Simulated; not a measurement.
# The substitutional impurity La_Mg in MgF2 (P4_2/mnm) at charge −1, part 2 of 2

Wanted: the geometry of La_Mg at charge −1 in MgF2 (P4_2/mnm), and the states that it brings. We take a cell of 72 host atoms with 1 Mg taken out and 1 La put in.

Plane-wave PAW DFT, PBEsol; relaxation and single points of a defect supercell at fixed charge in a uniform background.

So far: Set-up; Geometry, PBEsol.

## (3) Single point

Level of this step: plane-wave PAW DFT, PBEsol; single point of a charged defect supercell on the structure relaxed with PBEsol; PAW set soft_1.

Defect states can disperse in a cell of this size, so the energy is taken again at a 2×2×2 shifted mesh, on the relaxed structure. This run also reports how far each state near the gap is spread.

The sampling is now a 2×2×2 shifted mesh.

Contents of qm1.point/input.yaml:

```yaml
crystal:
  checkpoint: "../qm1.relax.run"
  host: checkpoint
total_charge: -1
basis:
  ecutwfc: 420
  xc_grid: 2
hamiltonian:
  xc: pbesol
  pseudopotentials: { kind: paw, paw: { folder: soft_1 }, xc_functional: pbe }
kpoints:
  mp_grid: { grid: [2, 2, 2], shift: [0.5, 0.5, 0.5] }
scf:
  occupations: { method: fermi_dirac, width: 0.01 }
  max_iter: 80
output:
  forces: true
  eigenvalues: true
  charged_corrections:
    epsilon: [2.03, 2.03, 2.06]
    static_epsilon: [5.73, 5.73, 4.84]
    defect_position: [0.5, 0.5, 0.666667]
  eigenstates: { localisation: true }
  populations: true
  band_densities: [{ bands: [v1, v1] }, { bands: [c1, c1] }]
  write_density: true
  write_potential: true
  volumetric_format: npy
checkpoint:
  read: "../qm1.relax.run"
  write: "../qm1.point.run"
  compress: false
  write_wavefunctions: false
  write_every: 100000
```

The run is started by

```bash
> dft run input.yaml --threads 4 --pin off --max-ram 7536MiB --backend cpu --events-out ev --progress --plain --runs-dir out
```

Numbers of over 12 decimals in the logs are rounded to 6 here.

The program printed:

```text
[...]
crystal.checkpoint: the structure is that of <dir>, a `relax` run, at its step 10: its result, under pbesol at a charge of -1 e; 72 atoms read, 0 with a starting moment; crystal.structure_sha256 for this input is
La: projections on atomic orbitals take those of the free atom [Kr 4d10] 4f0 5s2 5p6 5d1 6s2, of charge +0.00 (hamiltonian.pseudopotentials.projection_atoms); the dataset's partial waves leave at most 1.9e-5 of an orbital's norm unspanned inside its sphere
[...]
Crystal: 72 atoms, lattice volume = 791.292 Å³
Basis set: ecut = 420 eV, 15483 PW (Γ), exchange–correlation on 128×128×128 points (8 copies of the dense FFT grid, shifted against one another)
Bands: 361, of which v1, the nominal top of the filled ones, is band 289 counted from 1 (288 counted from 0)
Symmetry: 1 space group operations
[...]
k-points: 4 of 8 (time reversal used)
[...]
Stability of the state it starts from, as read at its close in the unpolarized treatment: read negative in part (Ritz values of 1 − χ₀K, real part plus size of imaginary part, from -47 to 1.1, by its mixing steps under no symmetry)
[...]
iter 1 solved again at ethr=2.80e-5 eV; its pass at ethr=3.10e-3 eV (dr2=1.62e-1 eV) is discarded
[...]
SCF iter   8: F=-88667.193437 eV  HF=-88667.193438 eV  |F-HF|=9.07e-8  |Δ(HF+E_count)|=   9.24e-9  Δρ=2.97e-6  dr2=9.84e-8  ethr=1.73e-11  ⟨swp⟩=9.8  Hψ=9916  notcnv=0
SCF 1 converged in 8 iterations: F = -88667.193437 eV  dr2 = 9.84e-8
[...]
SCF converged after 8 iterations
Free energy (F): -88667.193437 eV
[...]
Internal energy: -88667.189184 eV  (E = F + TS)
E sigma→0 (E₀):  -88667.191311 eV
Entropy (-TS):   -0.004253 eV (-0.059 meV/atom)
Fermi energy:    10.017001 eV
[...]
--- Forces (eV/Å), atoms counted from 1 ---
  atom   1  Mg     0.00204874    -0.00022726     0.00082188
  atom   2  Mg    -0.00235397     0.00036030     0.00846212
  [... 12 atoms left out ...]
  atom  15  F     -0.00656564    -0.01072916     0.01068045
  [... 12 atoms left out ...]
  atom  28  F     -0.00556294     0.01500139     0.02338157
  [... 5 atoms left out ...]
  atom  34  F     -0.01522590     0.00519702    -0.02323391
  atom  35  F      0.00999080     0.00659793    -0.00360972
  [... 12 atoms left out ...]
  atom  48  F      0.01946134    -0.00339231     0.02036781
  [... 5 atoms left out ...]
  atom  54  F      0.00313781    -0.01929334    -0.02070548
  [... 1 atom left out ...]
  atom  56  Mg    -0.00351026     0.00766197     0.01758814
  [... 5 atoms left out ...]
  atom  62  Mg    -0.00788191     0.00356449    -0.01879645
  [... 5 atoms left out ...]
  atom  68  La    -0.00461170     0.00436655     0.00049972
  [... 2 atoms left out ...]
  atom  71  F      0.01057163     0.00639771    -0.01091645
  [... 1 atom left out ...]
  max |Σ_I F_I| component: 4.34e-5 eV/Å
[...]
F Makov-Payne    = n/a  (the rows are of the electrons' constant alone; dft place-levels tells what screens the charge)
[...]
--- Band table (eV) ---
[...]
[... further k-points left out ...]
--- Löwdin populations: 72 sites ---
  site symbol       q [e]
     0     Mg      8.3795
     1     Mg      8.3748
  [... 12 atoms left out ...]
    14      F      7.5768
  [... 12 atoms left out ...]
    27      F      7.6102
  [... 5 atoms left out ...]
    33      F      7.6101
    34      F      7.7717
  [... 12 atoms left out ...]
    47      F      7.6068
  [... 5 atoms left out ...]
    53      F      7.6068
  [... 1 atom left out ...]
    55     Mg      8.3800
  [... 5 atoms left out ...]
    61     Mg      8.3800
  [... 5 atoms left out ...]
    67     La     10.3528
  [... 2 atoms left out ...]
    70      F      7.5768
  [... 1 atom left out ...]
  spilling = 0.004221 (of n_electrons = 578.000000)
--- Band densities, each state counted as filled ---
  window                                       electrons  max residual (eV)  cut levels
  bands: [v1, v1]                               2.000000             2.4e-9           0
  bands: [c1, c1]                               2.000000             6.1e-8           0
```

Run time: 1.7 min. Hardware: 4 threads of Arm Neoverse V1, shared host; peak memory 4.7 GiB.

The column dr2 measures how far the density is from self-consistency, as an energy; F and HF (Harris–Foulkes) agree once it is small.

Under PBEsol at a 2×2×2 shifted mesh the largest force component on this structure is 0.02 eV/Å.

States next to the filling edge at the first k-point, on the run's own zero (eigenstates.tsv). The participation number counts the atoms that a state is spread over, of 72; bands count from 0.

| spin | band | energy (eV) | occupation | participation | largest share on | share |
| --- | --- | --- | --- | --- | --- | --- |
| both | 283 | 2.272 | 2.00 | 26.6 | F41 | 0.07 |
| both | 284 | 2.308 | 2.00 | 36.5 | F12 | 0.04 |
| both | 285 | 2.313 | 2.00 | 17.8 | F3 | 0.11 |
| both | 286 | 2.386 | 2.00 | 20.6 | F39 | 0.08 |
| both | 287 | 2.537 | 2.00 | 36.9 | F6 | 0.04 |
| both | 288 | 9.956 | 2.00 | 33.8 | La68 | 0.12 |
| both | 289 | 10.055 | 0.04 | 1.2 | La68 | 0.92 |
| both | 290 | 10.166 | 0.00 | 1.1 | La68 | 0.94 |
| both | 291 | 10.173 | 0.00 | 1.1 | La68 | 0.94 |
| both | 292 | 10.174 | 0.00 | 1.2 | La68 | 0.93 |
| both | 293 | 10.300 | 0.00 | 1.2 | La68 | 0.92 |

Under PBEsol at the first k-point of a 2×2×2 shifted mesh, the highest filled state is spread over 34 of 72 atoms, and the lowest empty one, 0.10 eV above it, is spread over 1 of 72 atoms.

Löwdin populations of the atoms near the centre, and their excess over far atoms of the same element, which can also hold differences between inequivalent host sites (the log counts sites from 0):

| atom | distance from the centre (Å) | electrons | excess |
| --- | --- | --- | --- |
| La68 | 0.02 | 10.353 | - |
| F71 | 2.25 | 7.577 | -0.204 |
| F15 | 2.25 | 7.577 | -0.204 |
| F28 | 2.32 | 7.610 | -0.171 |
| F34 | 2.32 | 7.610 | -0.171 |
| F48 | 2.33 | 7.607 | -0.174 |
| F54 | 2.34 | 7.607 | -0.174 |
| Mg62 | 3.20 | 8.380 | 0.001 |

Smooth density of the highest filled band in the ab plane at fractional z = 0.667, through the centre, with atoms of Mg and F and La within 0.45 Å of it.

Ten steps, logarithmic in the rise over the least value, from '0' (0.000 Å⁻³) to '9' (0.065 Å⁻³), each cell a mean:
```
22333333344333344433322211
23333333222333344333101001
33333331353134443332046402
33334322797134443321057512
33333331685144443221024202
33322333233455431000000123
33213135566666521540022233
43258725778876414762123334
43269726789986303541233344
43236436899985410123344444
33321356789977733455444433
43344456777789856665544433
33444455553688788876533333
33444443311466899876322133
44433321220147999875287324
44333204651357888874498424
43332104651457777764165223
33221100212456655444211233
32111001123455425522333333
31255202233444239951344333
31367302334444237741344333
21044113334444312322333333
11100123344333333333333332
31222333444334344443333322
```
Columns run along a (9.3 Å), rows up along b (9.3 Å). Atoms in or near the plane, at fractional coordinates: Mg at (0.00, 0.00), F at (0.33, 0.33), F at (0.15, 0.15), Mg at (0.00, 0.50), F at (0.35, 0.85), F at (0.15, 0.65), Mg at (0.50, 0.00), F at (0.85, 0.35), F at (0.65, 0.15), La at (0.50, 0.50), F at (0.85, 0.85), F at (0.67, 0.67).

Smooth density of the lowest empty band in the ab plane at fractional z = 0.667, through the centre, with atoms of Mg and F and La within 0.45 Å of it.

Ten steps, logarithmic in the rise over the least value, from '_' (0.0 Å⁻³) to '@' (2.2 Å⁻³), each cell a mean:
```
....................................................
....................................................
....................................................
....................................................
....................................................
....................................................
....................................................
....................................................
......................::----........................
......................::++++::......................
..................::--++##%%++......................
..................::++##@@@@%%**--::................
..................::--++%%@@%%**==::................
......................__++##++::::..................
........................--++==......................
........................::::::......................
....................................................
....................................................
....................................................
....................................................
....................................................
....................................................
....................................................
....................................................
```
Columns run along a (9.3 Å), rows up along b (9.3 Å). Atoms in or near the plane, at fractional coordinates: Mg at (0.00, 0.00), F at (0.33, 0.33), F at (0.15, 0.15), Mg at (0.00, 0.50), F at (0.35, 0.85), F at (0.15, 0.65), Mg at (0.50, 0.00), F at (0.85, 0.35), F at (0.65, 0.15), La at (0.50, 0.50), F at (0.85, 0.85), F at (0.67, 0.67).

Valence density in the ab plane at fractional z = 0.667, through the centre, with atoms of Mg and F and La within 0.45 Å of it. It is the smooth field of the valence electrons, not physical close to the nuclei.

Ten steps, logarithmic in the rise over the least value, from '0' (0 e/Å³) to '9' (23 e/Å³), each cell a mean:
```
96100000011388610000001137
31000001332123100000134322
00000013675210000001367631
00000014786310000001378731
00000013565200000001256520
00011101232000002321122200
00244310000000025663100000
01478520000000136874100000
01478620000111125763100000
11355410001233323331000000
74122100002444432100000026
97200000013444442000000048
86100000012444432000001137
42000001222344431000133313
00000014553222210001367521
00000026874110000001478630
00000025774100000001366520
00011113442000001111123200
00244211110000024431000000
01477520000000147762000000
02588520000000147862000000
11356410000001135531000000
64222100000156411110000015
97200000000499710000000048
```
Columns run along a (9.3 Å), rows up along b (9.3 Å). Atoms in or near the plane, at fractional coordinates: Mg at (0.00, 0.00), F at (0.33, 0.33), F at (0.15, 0.15), Mg at (0.00, 0.50), F at (0.35, 0.85), F at (0.15, 0.65), Mg at (0.50, 0.00), F at (0.85, 0.35), F at (0.65, 0.15), La at (0.50, 0.50), F at (0.85, 0.85), F at (0.67, 0.67).

From the caveats of place-levels on the PBEsol run of this state at a 2×2×2 shifted mesh, each cut to its opening words:

- charge −1: it parts from the run at its places by a charge that spreads by about 4.5 Å along one vector (1.6 Å or more is wide), by its potential at epsilon [2.03, 2.03, [...]
- charge −1: a band-filling correction moves a carrier to the host's band edge, which changes its energy by -0.775 eV
- charge −1: its displacements don't fall off away from the defect: farther atoms stand 0.024 Å off the host's places

## (4) What came out

* charge: −1
* total moment: none, the run has no spin polarisation
* energy gained in the first finished relaxation of this state as set up: 6.43 eV, from the randomly displaced start
* largest displacement from the ideal sites: 0.35 Å
* neighbours of La68: F 2.25, F 2.25, F 2.32, F 2.32, F 2.33, F 2.33 Å
* move of La68 off its site: 0.02 Å
* highest filled state at the first k-point: spread over 34 of 72 atoms
* lowest empty state at the first k-point: 0.10 eV above it, spread over 1 of 72 atoms

In words: At charge −1 the cell relaxes by 6.43 eV from its start (a figure that depends in part on that start) in its first finished relaxation; after the last one (PBEsol) atoms stand up to 0.35 Å from the ideal sites; at the first k-point the highest filled state is spread over 34 of 72 atoms and the lowest empty one lies 0.10 eV above it. place-levels (PBEsol) holds charge −1 at 0 μB (lowest) and 2 μB (0.33 eV over the lowest), and puts (0/−1) at 7.06 eV (with band filling) above the valence top, with a gap of 6.89 eV. The energy fell by 6.429 eV from the randomly displaced start; against the sites as typed, F54 ends farthest off, by 0.35 Å, once the mean shift is taken out. Against a neutral run at the same places, place-levels reads the difference in charge as wide (4.48 Å where it is widest against the cell, wide from 1.61 Å); the carrier so read can be that of either run. Under PBEsol at a 2×2×2 shifted mesh, the place-levels run that reads this state adds a band-filling term of -0.78 eV, which it does where it finds carriers beyond a band edge of the host. What this leaves open: PBEsol makes the gap too small and tends to spread out bound carriers; spin–orbit coupling, which can matter with heavy atoms, is left out.

[Logs are printed without paths, hosts, clocks, repeated set-up lines and the standing remarks that a program may print on its own settings, such as how far it seeks lower states.]

[Hosts, paths, dates, database ids (printed as entryN), source tags and the programs' standing remarks are cut or masked in the printed files.]

[A defect's name tells the site on which it was built; relaxed atoms can leave that site.]

[For some hosts the program warned that the k-mesh of the response run may be too coarse for force constants and the static dielectric constant; such warnings are not shown here.]
